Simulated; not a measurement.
**A Hubbard U under G0W0: CdSe (Cadmoselite)**

Aim: G0W0 for CdSe (Cadmoselite) as the U on Cd d of the start is raised.

Main program and level: unnamed code; G0W0 on a series of starts, plane waves, PAW.

The database entry behind the starting cell differs from later determinations by our own check (inner coordinate of an old entry), so it need not match the best structure at ambient conditions.

### Step 1. Starting point

The structure is hexagonal, space group P6_3mc (No. 186). Conventional cell: a = 4.300 Å, b = 4.300 Å, c = 7.020 Å, α = 90.00°, β = 90.00°, γ = 120.00°. Cd has 4 Se at 2.61 to 2.70 Å nearest. Nearest to Se lie 4 Cd at 2.61 to 2.70 Å. Farther neighbours and most contacts between anions are not listed.

The cell and positions come from the Crystallography Open Database and are kept as given unless a step says otherwise.

### Step 2. Start PBE

G0W0 replaces the xc potential by the self-energy, built once from these orbitals. Only a window of levels is corrected, while the sums run over the empty bands that the input names. This step takes PAW set soft_1 files.

This step: G0W0 on PBE, plane waves, PAW; PAW set soft_1.

Input file input.yaml:

```yaml
crystal:
  lattice:
    - [4.3, 0.0, 0.0]
    - [-2.15, 3.7239092363, 0.0]
    - [0.0, 0.0, 7.02]
  atoms:
    - { symbol: Cd, position: [0.3333333333, 0.6666666667, 0.0] }
    - { symbol: Cd, position: [0.6666666667, 0.3333333333, 0.5] }
    - { symbol: Se, position: [0.3333333333, 0.6666666667, 0.385] }
    - { symbol: Se, position: [0.6666666667, 0.3333333333, 0.885] }
kpoints:
  mp_grid: { grid: [6, 6, 4] }
hamiltonian:
  xc: pbe
  pseudopotentials: { kind: paw, paw: { folder: soft_1 } }
scf:
  occupations: { method: fixed }
gw:
  n_empty_bands: 468
  ecut_chi: 150.0
  qp_bands: [v2, c2]
  qp_kpoints: band_edges
  screening: { model: contour_deformation }
```

Started as:

```sh
$ dft run input.yaml --threads 3 --pin off --max-ram 92160MiB --backend cuda --events-out ev --progress --plain --runs-dir out --devices 1 --max-vram 13GiB
```

Numbers of over 12 decimals in the logs are rounded to 6 here.

The log of the run:

```text
GPUs: using 1 of 1 available (devices: 1).
Engine: dft, x86_64-unknown-linux-gnu
Pseudopotentials: kind: paw
Pseudopotential: Cd, paw, valence charge 20, recommended cutoff 420 eV (normal), soft_1/Cd.paw
Pseudopotential: Se, paw, valence charge 16, recommended cutoff 420 eV (normal), soft_1/Se.paw
Functional definition: PBE
  parameter kappa = 0.804
  parameter beta = 0.066725
  exchange = pbe_x(kappa = kappa, mu = beta*pi^2/3)
  correlation = pbe_c(beta = beta)
device memory: the entry about to start is reckoned to put 1.5 GiB on a device that reports 53.4 GiB free (of which the cap on the GPU budget leaves the run 13.0 GiB)
GPU FFT provider: cuFFT
GPU libraries: cuBLAS 13.8.2, cuFFT 12.4.0, cuSOLVER 12.3.4
Crystal: 4 atoms, lattice volume = 112.410 Å³
Basis set: ecut = 420 eV, 2189 PW (Γ)
Bands: 44, of which v1, the nominal top of the filled ones, is band 36 counted from 1 (35 counted from 0)
Symmetry: 12 space group operations
Space group: P63mc (ITA 186), of the structure as read, at distance tolerance 4.8e-5 Å
k-points: 21 of 144 (time reversal used)
Non-local potential: Cd, projectors of the file, l = 0: 3, l = 1: 2, l = 2: 2, l = 3: 1
Non-local potential: Se, projectors of the file, l = 0: 2, l = 1: 2, l = 2: 3, l = 3: 1
PAW form: soft (Blöchl's): semilocal exchange-correlation on the pseudo side does not see the compensation charge
PAW one-centre angular grid: Cd, 590 points (default); XC on 64 Gauss nodes
PAW one-centre angular grid: Se, 590 points (default); XC on 64 Gauss nodes
Initial density: superposition of atomic densities (chi_scale 0.1, normalization cell, long waves kept (reshape's long-wave potential 0.00 eV rms))
Initial wavefunctions: pseudopotential atomic-orbital guess
GPU buffer pool allocated for 43200 grid points (all kernels)
GPU transforms: local potential and band sums: pruned to the plane-wave sphere, on 30×30×48
Functional: x = pbe(κ = 0.804, μ = 0.219515), c = pbe(β = 0.066725)
SCF iter   1: F=—  HF=-27450.735001 eV  |F-HF|=—  |Δ(HF+E_count)|=         —  Δρ=5.07e-2  dr2=2.82e0  ethr=3.10e-3  ⟨swp⟩=4.0  Hψ=2809  notcnv=0  defer=123
preconditioner: auto → Resta (q_TF=auto, 2.533 Å⁻¹)  ε∞=3.7  [insulator: Δε(μ)=0.377 eV  Ē_g=12.899 eV  n_scr=34 (ndim 8)  ℏωp=21.0 eV  f_vac=0.159  ε∞_Penn≈3.7]
SCF iter   2: F=—  HF=-27449.770599 eV  |F-HF|=—  |Δ(HF+E_count)|=   9.64e-1  Δρ=1.87e-2  dr2=2.82e-1  ethr=3.10e-3  ⟨swp⟩=2.8  Hψ=1572  notcnv=0  defer=69
SCF iter   3: F=—  HF=-27449.678601 eV  |F-HF|=—  |Δ(HF+E_count)|=   9.20e-2  Δρ=8.09e-3  dr2=5.02e-2  ethr=3.91e-4  ⟨swp⟩=2.9  Hψ=1717  notcnv=0  defer=123
SCF iter   4: F=—  HF=-27449.670195 eV  |F-HF|=—  |Δ(HF+E_count)|=   8.41e-3  Δρ=1.17e-3  dr2=3.46e-3  ethr=6.97e-5  ⟨swp⟩=2.4  Hψ=1513  notcnv=0  defer=125
SCF iter   5: F=—  HF=-27449.670813 eV  |F-HF|=—  |Δ(HF+E_count)|=   6.18e-4  Δρ=6.08e-4  dr2=5.23e-4  ethr=4.80e-6  ⟨swp⟩=2.0  Hψ=1513  notcnv=0  defer=125
SCF iter   6: F=—  HF=-27449.671240 eV  |F-HF|=—  |Δ(HF+E_count)|=   4.27e-4  Δρ=2.40e-4  dr2=1.05e-4  ethr=7.26e-7  ⟨swp⟩=2.0  Hψ=1527  notcnv=0  defer=125
SCF iter   7: F=—  HF=-27449.671455 eV  |F-HF|=—  |Δ(HF+E_count)|=   2.15e-4  Δρ=4.71e-5  dr2=3.13e-6  ethr=1.46e-7  ⟨swp⟩=2.0  Hψ=1301  notcnv=0  defer=125
SCF iter   8: F=—  HF=-27449.671468 eV  |F-HF|=—  |Δ(HF+E_count)|=   1.27e-5  Δρ=1.06e-5  dr2=1.51e-7  ethr=4.35e-9  ⟨swp⟩=2.0  Hψ=1557  notcnv=0  defer=58
SCF iter   9: F=-27449.671468 eV  HF=-27449.671468 eV  |F-HF|=2.18e-8  |Δ(HF+E_count)|=   5.92e-7  Δρ=2.15e-6  dr2=7.73e-9  ethr=1.39e-10  ⟨swp⟩=9.5  Hψ=4076  notcnv=0
SCF 1 converged in 9 iterations: F = -27449.671468 eV  dr2 = 7.73e-9
[...]
device memory: the entry about to start is reckoned to put 1.5 GiB (of the 1.7 GiB reckoned in all, the device holds 0.1 GiB already) on a device that reports 53.2 GiB free (of which the cap on the GPU budget leaves the run 12.9 GiB)
[...]
bands read: the sum over 504 bands ends inside a degenerate multiplet in 3 slots, whose members it reads at an even weight; the widest, k=2: bands 503 to 506 (counted from 1) at 2/4 each
  gw.qp_kpoints: band_edges: 14 of 21 stored k-points solved, in 1 pass; an edge of the gap read off the rows below is read off those points alone
    valence top: of the k-points left out ik 12 came nearest to being solved in a further pass, in band 36 (counted from 1, as in the quasiparticle table): it holds the edge there only if its correction is more favourable than any solved in that band by at least 0.559 eV; those differ by 0.118 eV
    conduction bottom: of the k-points left out ik 12 came nearest to being solved in a further pass, in band 37 (counted from 1, as in the quasiparticle table): it holds the edge there only if its correction is more favourable than any solved in that band by at least 2.342 eV; those differ by 0.156 eV
  `?` marks the rows in doubt; gw_qp.tsv's column doubts and the gw_qp event give each row's grounds
    ik  band        ε_KS         Σx   Σc(E_QP)       V_xc       Z   E_QP_lin       E_QP  E_QP is
     0    35      7.2968   -19.9454     1.8300   -17.4984  0.7339     6.6077     6.6798  root ?
     0    36      7.2968   -19.9454     1.8300   -17.4984  0.7339     6.6077     6.6798  root ?
     0    37      7.9978    -9.4762    -3.3657   -12.8826  0.7681     8.0385     8.0384  root
     0    38      9.4180    -8.5137    -3.8421   -12.4934  0.7631     9.5568     9.5556  root
     1    35      7.1841   -19.7945     1.8764   -17.2940  0.7331     6.4829     6.5601  root ?
     1    36      7.1841   -19.7945     1.8764   -17.2940  0.7331     6.4829     6.5601  root ?
     1    37      9.0234   -10.6798    -3.2202   -13.9222  0.7572     9.0456     9.0456  root
     1    38      9.5219    -8.5390    -3.8582   -12.5356  0.7620     9.6615     9.6604  root
     2    35      6.9240   -19.4487     1.9703   -16.8409  0.7309     6.1976     6.2866  root ?
     2    36      6.9240   -19.4487     1.9703   -16.8409  0.7309     6.1976     6.2866  root ?
     2    37      9.6348    -9.1595    -3.7852   -13.0691  0.7579     9.7602     9.7593  root
     2    38      9.6348    -9.1595    -3.7852   -13.0691  0.7579     9.7602     9.7593  root
     3    35      7.0811   -19.6333     1.9067   -17.0976  0.7321     6.3707     6.4520  root ?
     3    36      7.0979   -19.1028     1.8585   -16.6145  0.7310     6.3863     6.4681  root ?
     3    37      9.3134   -10.5202    -3.3357   -13.9025  0.7567     9.3601     9.3599  root
     3    38     10.4042    -8.9997    -3.9913   -13.1635  0.7532    10.5787    10.5767  root
     4    35      6.8181   -18.9505     1.9572   -16.3541  0.7291     6.0882     6.1790  root ?
     4    36      6.9462   -19.4431     1.9537   -16.8540  0.7310     6.2237     6.3108  root ?
     4    37      9.7913   -10.1165    -3.5809   -13.7831  0.7537     9.8773     9.8769  root
     4    38     10.4929    -9.0505    -4.0310   -13.2611  0.7516    10.6746    10.6724  root
     5    35      6.6409   -19.0337     2.0558   -16.3304  0.7283     5.8932     5.9934  root ?
     5    36      6.6409   -19.0337     2.0558   -16.3304  0.7283     5.8932     5.9934  root ?
     5    37     10.4848    -9.4528    -4.0007   -13.6207  0.7482    10.6539    10.6520  root
     5    38     10.4848    -9.4528    -4.0007   -13.6207  0.7482    10.6539    10.6520  root
     6    35      6.5319   -18.3241     2.0526   -15.6202  0.7257     5.7758     5.8806  root ?
     6    36      6.6634   -19.0454     2.0558   -16.3421  0.7281     5.9163     6.0160  root ?
     6    37     10.3052    -9.2247    -3.9482   -13.3328  0.7522    10.4667    10.4651  root
     6    38     10.7234    -7.8611    -3.9483   -11.9289  0.7586    10.8437    10.8428  root
[...]
11    36      6.0065   -17.9839     2.2323   -15.0903  0.7193     5.2254     5.3453  root ?
[...]
11    38     10.2897    -7.8309    -3.8283   -11.7410  0.7623    10.3719    10.3715  root
    17    35      6.1459   -18.0710     2.1971   -15.2133  0.7211     5.3667     5.4853  root ?
    17    36      6.1459   -18.0710     2.1971   -15.2133  0.7211     5.3667     5.4853  root ?
    17    37     10.8679    -8.2481    -4.0105   -12.3973  0.7548    11.0078    11.0066  root
    17    38     10.8679    -8.2481    -4.0105   -12.3973  0.7548    11.0078    11.0066  root
    20    35      6.2413   -18.1880     2.1859   -15.3419  0.7219     5.4636     5.5811  root ?
    20    36      6.2413   -18.1880     2.1859   -15.3419  0.7219     5.4636     5.5811  root ?
    20    37     11.0975    -8.1572    -4.1297   -12.4651  0.7537    11.2777    11.2756  root
    20    38     11.0975    -8.1572    -4.1297   -12.4651  0.7537    11.2777    11.2756  root
[key lines of the parts left out:]
SCF converged after 9 iterations
Free energy (F): -27449.671468 eV
Fermi energy:    7.296778 eV
```

The job ended after 67 s (1 × NVIDIA H100 80GB HBM3 (shared by 6 runs) with 3 threads of AMD EPYC 7R13 (Zen 3), shared host; peak memory 2.5 GiB; 1.9 min of CPU time).

Numbers from this step:

```
bands summed                                 : 504
RPA ε∞ on this mesh (eigenvalues)            : 10.97, 11.31, 11.31
plane waves in the screening matrix          : 465
q-points in the mesh                         : 144
G0W0 gap on the mesh                         : 1.359 eV
k of the valence top                         : 0, 0, 0
k of the conduction bottom                   : 0, 0, 0
starting gap on the mesh                     : 0.7010 eV
Z at the valence top                         : 0.7339
Z at the conduction bottom                   : 0.7681
least direct G0W0 gap on the computed points : 1.359 eV
```

The gap on the mesh goes from 0.70 eV to 1.36 eV, a correction of +0.66 eV. The program marks an edge row as in doubt. Between the two edge states, bare exchange in place of the xc potential would open the gap by 5.85 eV, and correlation takes back 5.20 eV.

### Step 3. Start PBE+U(Cd-d,2)

A Hubbard term shifts the chosen shell in the start, and with it the screening and the orbitals.

This step: G0W0 on PBE+U, plane waves, PAW; PAW set soft_1.

input.yaml, as its differences from that of step 2:

```diff
@@ -14,2 +14,5 @@
   xc: pbe
+  hubbard:
+    projectors: ortho-atomic
+    sites: [{ species: Cd, l: d, u_eff: 2.0 }]
   pseudopotentials: { kind: paw, paw: { folder: soft_1 } }
```

The log of the run:

```text
GPUs: using 1 of 1 available (devices: 1).
[...]
GPU FFT provider: cuFFT
GPU libraries: cuBLAS 13.8.2, cuFFT 12.4.0, cuSOLVER 12.3.4
Crystal: 4 atoms, lattice volume = 112.410 Å³
Basis set: ecut = 420 eV, 2189 PW (Γ)
Bands: 44, of which v1, the nominal top of the filled ones, is band 36 counted from 1 (35 counted from 0)
[... 1 set-up line left out ...]
[...]
k-points: 21 of 144 (time reversal used)
[...]
GPU buffer pool allocated for 43200 grid points (all kernels)
[...]
SCF iter   1: F=—  HF=-27450.708297 eV  |F-HF|=—  |Δ(HF+E_count)|=         —  Δρ=5.06e-2  dr2=2.81e0  ethr=3.10e-3  ⟨swp⟩=4.0  Hψ=2809  notcnv=0  defer=123
[...]
SCF iter   9: F=-27449.637364 eV  HF=-27449.637364 eV  |F-HF|=1.67e-8  |Δ(HF+E_count)|=   4.93e-7  Δρ=1.88e-6  dr2=5.77e-9  ethr=1.39e-10  ⟨swp⟩=9.5  Hψ=4109  notcnv=0
SCF 1 converged in 9 iterations: F = -27449.637364 eV  dr2 = 5.77e-9
[...]
3    35      7.0283   -19.2904     1.8200   -16.8401  0.7367     6.3407     6.3979  root ?
     3    36      7.0539   -18.8091     1.7830   -16.3904  0.7355     6.3585     6.4181  root ?
     3    37      9.3103   -10.4439    -3.3479   -13.8564  0.7621     9.3751     9.3748  root
     3    38     10.4062    -8.9685    -3.9848   -13.1408  0.7585    10.5957    10.5937  root
[...]
17    35      6.1163   -17.8511     2.1227   -15.0457  0.7258     5.3429     5.4336  root ?
    17    36      6.1163   -17.8511     2.1227   -15.0457  0.7258     5.3429     5.4336  root ?
    17    37     10.8699    -8.2125    -4.0034   -12.3684  0.7603    11.0237    11.0224  root
    17    38     10.8699    -8.2125    -4.0034   -12.3684  0.7603    11.0237    11.0224  root
    20    35      6.2129   -17.9790     2.1131   -15.1833  0.7267     5.4402     5.5304  root ?
    20    36      6.2129   -17.9790     2.1131   -15.1833  0.7267     5.4402     5.5304  root ?
    20    37     11.1002    -8.1239    -4.1216   -12.4378  0.7592    11.2948    11.2926  root
    20    38     11.1002    -8.1239    -4.1216   -12.4378  0.7592    11.2948    11.2926  root
[key lines of the parts left out:]
SCF converged after 9 iterations
Free energy (F): -27449.637364 eV
Fermi energy:    7.239693 eV
```

Wall time 67 s (1 × NVIDIA H100 80GB HBM3 (shared by 6 runs) with 3 threads); peak memory 2.5 GiB; 1.7 min of CPU time.

Numbers from this step:

```
bands summed                                 : 504
RPA ε∞ on this mesh (eigenvalues)            : 10.09, 10.24, 10.24
plane waves in the screening matrix          : 465
q-points in the mesh                         : 144
G0W0 gap on the mesh                         : 1.429 eV
k of the valence top                         : 0, 0, 0
k of the conduction bottom                   : 0, 0, 0
starting gap on the mesh                     : 0.7614 eV
Z at the valence top                         : 0.7385
Z at the conduction bottom                   : 0.7736
least direct G0W0 gap on the computed points : 1.429 eV
```

Against the run with 6×6×4 mesh, 468 empty bands, screening to 150 eV, PAW set soft_1 files on PBE, the gap moves by +0.07 eV, while the start moved by +0.06 eV.

### Step 4. Start PBE+U(Cd-d,3)

input.yaml, as its differences from that of step 3:

```diff
@@ -16,3 +16,3 @@
     projectors: ortho-atomic
-    sites: [{ species: Cd, l: d, u_eff: 2.0 }]
+    sites: [{ species: Cd, l: d, u_eff: 3.0 }]
   pseudopotentials: { kind: paw, paw: { folder: soft_1 } }
```

The log of the run:

```text
GPUs: using 1 of 1 available (devices: 1).
[...]
GPU FFT provider: cuFFT
GPU libraries: cuBLAS 13.8.2, cuFFT 12.4.0, cuSOLVER 12.3.4
Crystal: 4 atoms, lattice volume = 112.410 Å³
Basis set: ecut = 420 eV, 2189 PW (Γ)
Bands: 44, of which v1, the nominal top of the filled ones, is band 36 counted from 1 (35 counted from 0)
[... 1 set-up line left out ...]
[...]
k-points: 21 of 144 (time reversal used)
[...]
17    38     10.8708    -8.1968    -4.0002   -12.3556  0.7625    11.0307    11.0293  root
    20    35      6.2013   -17.8986     2.0883   -15.1199  0.7285     5.4288     5.5109  root ?
    20    36      6.2013   -17.8986     2.0883   -15.1199  0.7285     5.4288     5.5109  root ?
    20    37     11.1015    -8.1092    -4.1179   -12.4257  0.7613    11.3023    11.3001  root
    20    38     11.1015    -8.1092    -4.1179   -12.4257  0.7613    11.3023    11.3001  root
[key lines of the parts left out:]
SCF converged after 9 iterations
Free energy (F): -27449.621800 eV
Fermi energy:    7.219926 eV
```

Wall time 65 s (1 × NVIDIA H100 80GB HBM3 (shared by 6 runs) with 3 threads); peak memory 2.5 GiB.

Numbers from this step:

* bands summed: 504
* RPA ε∞ on this mesh (eigenvalues): 9.762, 9.862, 9.862
* plane waves in the screening matrix: 465
* G0W0 gap on the mesh: 1.458 eV
* k of the valence top: 0, 0, 0
* k of the conduction bottom: 0, 0, 0
* starting gap on the mesh: 0.7828 eV
* least direct G0W0 gap on the computed points: 1.458 eV

Against the run with 6×6×4 mesh, 468 empty bands, screening to 150 eV, PAW set soft_1 files on PBE+U(Cd-d,2), the gap moves by +0.03 eV, while the start moved by +0.02 eV.

### Step 5. Start PBE+U(Cd-d,4)

input.yaml, as its differences from that of step 4:

```diff
@@ -16,3 +16,3 @@
     projectors: ortho-atomic
-    sites: [{ species: Cd, l: d, u_eff: 3.0 }]
+    sites: [{ species: Cd, l: d, u_eff: 4.0 }]
   pseudopotentials: { kind: paw, paw: { folder: soft_1 } }
```

The log of the run:

```text
GPUs: using 1 of 1 available (devices: 1).
[...]
GPU FFT provider: cuFFT
GPU libraries: cuBLAS 13.8.2, cuFFT 12.4.0, cuSOLVER 12.3.4
Crystal: 4 atoms, lattice volume = 112.410 Å³
Basis set: ecut = 420 eV, 2189 PW (Γ)
Bands: 44, of which v1, the nominal top of the filled ones, is band 36 counted from 1 (35 counted from 0)
[... 1 set-up line left out ...]
[...]
k-points: 21 of 144 (time reversal used)
[...]
17    38     10.8716    -8.1822    -3.9972   -12.3434  0.7644    11.0370    11.0356  root
    20    35      6.1910   -17.8302     2.0682   -15.0646  0.7300     5.4178     5.4936  root ?
    20    36      6.1910   -17.8302     2.0682   -15.0646  0.7300     5.4178     5.4936  root ?
    20    37     11.1027    -8.0956    -4.1144   -12.4143  0.7632    11.3092    11.3069  root
    20    38     11.1027    -8.0956    -4.1144   -12.4143  0.7632    11.3092    11.3069  root
[key lines of the parts left out:]
SCF converged after 8 iterations
Free energy (F): -27449.607107 eV
Fermi energy:    7.202332 eV
```

Wall time 56 s (1 × NVIDIA H100 80GB HBM3 (shared by 6 runs) with 3 threads); peak memory 2.5 GiB; 79 s of CPU time.

This step gave:

| Item | Value |
| --- | --- |
| bands summed | 504 |
| RPA ε∞ on this mesh (eigenvalues) | 9.492, 9.553, 9.553 |
| plane waves in the screening matrix | 465 |
| G0W0 gap on the mesh | 1.486 eV |
| k of the valence top | 0, 0, 0 |
| k of the conduction bottom | 0, 0, 0 |
| starting gap on the mesh | 0.8018 eV |
| least direct G0W0 gap on the computed points | 1.486 eV |

Against the run with 6×6×4 mesh, 468 empty bands, screening to 150 eV, PAW set soft_1 files on PBE+U(Cd-d,3), the gap moves by +0.03 eV.

### Step 6. The series

All with 6×6×4 mesh, 468 empty bands, screening to 150 eV, PAW set soft_1 files. Times are wall times on 1 × NVIDIA H100 80GB HBM3 (shared by 6 runs) with 3 threads of AMD EPYC 7R13 (Zen 3), shared host, good to a factor of about two.

```csv
U on Cd d (eV),starting gap (eV),G0W0 gap (eV),shift (eV),mean RPA ε∞,time
0,0.70,1.36,+0.66,11.20,67 s
2,0.76,1.43,+0.67,10.19,67 s
3,0.78,1.46,+0.68,9.83,65 s
4,0.80,1.49,+0.68,9.53,56 s
```

### Step 7. What came out

```json
{"PBE": "start 0.70 eV, G0W0 1.36 eV", "PBE+U(Cd-d,2)": "start 0.76 eV, G0W0 1.43 eV", "PBE+U(Cd-d,3)": "start 0.78 eV, G0W0 1.46 eV", "PBE+U(Cd-d,4)": "start 0.80 eV, G0W0 1.49 eV", "known limits": "not at the basis limit; no spin-orbit coupling"}
```

From 0 to 4 eV the starting gap changes by +0.10 eV and the G0W0 gap by +0.13 eV, while the mean ε∞ goes from 11.20 to 9.53. The correction stays positive over the whole series, so no start here reproduces itself. Bands and cutoff are finite, so the gap is not at the basis limit. The miss can reach some tenths of an eV and take either sign; the mesh is an error of its own. The many-body steps are scalar-relativistic: spin-orbit coupling is not in them. The program marks a band-edge row as in doubt, so the gap is less sure than its digits.

[Paths, hosts, dates, memory and timing lines, banners, echoed tables and standing remarks are left out of the program output.]

[Logs are printed without paths, hosts, clocks, repeated set-up lines and the standing remarks that a program may print on its own settings, such as how far it seeks lower states.]

[Runs of the session that timed out or met a known fault of the program may be left out.]

[Cells called generated may have been cut or substituted from an entry of the Crystallography Open Database or the Materials Project.]

[Hosts, paths, dates, database ids (printed as entryN), source tags and the programs' standing remarks are cut or masked in the printed files.]
